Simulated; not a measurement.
# Lattice dynamics of H (Cmcm, 4 atoms in the cell)

The cell of H (Cmcm, 4 atoms in the cell) is at rest. What are its phonons? After the zone centre comes a 4×4×1 q mesh on a 8×8×4 k mesh.

Method: DFT r2SCAN, scalar-relativistic, plane waves, PAW.

### Step 1. The structure

It takes space group Cmcm (No. 63, orthorhombic). Conventional cell: a = 4.739 Å, b = 7.704 Å, c = 9.639 Å, α = 90.00°, β = 90.00°, γ = 90.00°. H has 1 H at 0.74 Å nearest.

### Step 2. Modes at Γ

The cell comes from relaxations at this level that are not shown. The zone centre comes first: it holds the modes that light can see, as far as symmetry allows. The response to a homogeneous field gives the Born charges and the dielectric tensor.

Contents of input.yaml:

```yaml
crystal:
  lattice:
    - [2.3692825942, -3.8521786193, 0.0]
    - [2.3692825942, 3.8521786193, 0.0]
    - [0.0, 0.0, 9.6386993061]
  atoms:
    - { symbol: H, position: [0.5380033852, 0.4619966148, 0.976425055] }
    - { symbol: H, position: [0.4619966148, 0.5380033852, 0.023574945] }
    - { symbol: H, position: [0.4619966148, 0.5380033852, 0.476425055] }
    - { symbol: H, position: [0.5380033852, 0.4619966148, 0.523574945] }
kpoints:
  mp_grid: { grid: [8, 8, 4] }
hamiltonian:
  xc: r2scan
scf:
  occupations: { method: fixed }
output:
  eigenvalues: true
phonons:
  method: dfpt
  dielectric: true
  rigid_motions: translations
```

Started as:

```
> dft run input.yaml --threads 4 --pin off --max-ram 7168MiB --backend cpu --events-out ev --progress --plain --runs-dir out
```

The runs that follow: the dispersion; isotope substitution. Settings of the main run: cutoff 500 eV, 8×8×4 k-mesh, 4×4×1 q-mesh, fixed occupations.

**Question.** What will these runs give for the highest optical mode at the zone centre and top of the zone-centre spectrum with the field?

Modes are clearly imaginary (beyond 10i cm⁻¹) at 7 of the 7 irreducible wavevectors, most at q = (-0.5, -0.5, 0) (61.4i cm⁻¹), so this structure is not a minimum of the energy. The optical modes at Γ span -15 to 4440 cm⁻¹ (negative means imaginary). The macroscopic field leaves the top of the zone-centre spectrum where it is.

- volume per atom: 44.0 Å³
- gap on the k-mesh: 11.2 eV
- highest optical mode at the zone centre (no LO-TO term): 4440 cm⁻¹
- top of the zone-centre spectrum with the field: 4440 cm⁻¹
- lowest optical zone-centre mode: -15.1 cm⁻¹
- mean high-frequency dielectric constant: 1.12
- lowest mode on the q mesh (acoustic modes at Γ apart): -61.4 cm⁻¹
- imaginary modes on the 4×4×1 q mesh: yes

The q mesh is too sparse to interpolate, so only the solved wavevectors are given. Molecules or layers are held here by dispersion, which a functional without a dispersion term lacks, so the volume and the soft modes are poorly fixed (LDA binds such crystals far too tightly, GGAs too loosely). The program warns that the interpolation holds no quadrupole term, so branches close to Γ can be off in this crystal. These are harmonic frequencies at zero temperature: anharmonic shifts, linewidths and thermal expansion are left out.

Measured cost of this study's runs, whether or not they are used above (DFPT phonons, r2SCAN, H, 4 atoms, k-mesh 8×8×4, cutoff 500 eV), all on 4 threads of Arm Neoverse V2, shared host:

| q-mesh | wall time |
| --- | --- |
| – | 35 s |
| 4×4×1 | 2.4 min |

[Logs are printed without paths, hosts, clocks, repeated set-up lines and the standing remarks that a program may print on its own settings, such as how far it seeks lower states.]

[Hosts, paths, dates, database ids (printed as entryN), source tags and the programs' standing remarks are cut or masked in the printed files.]
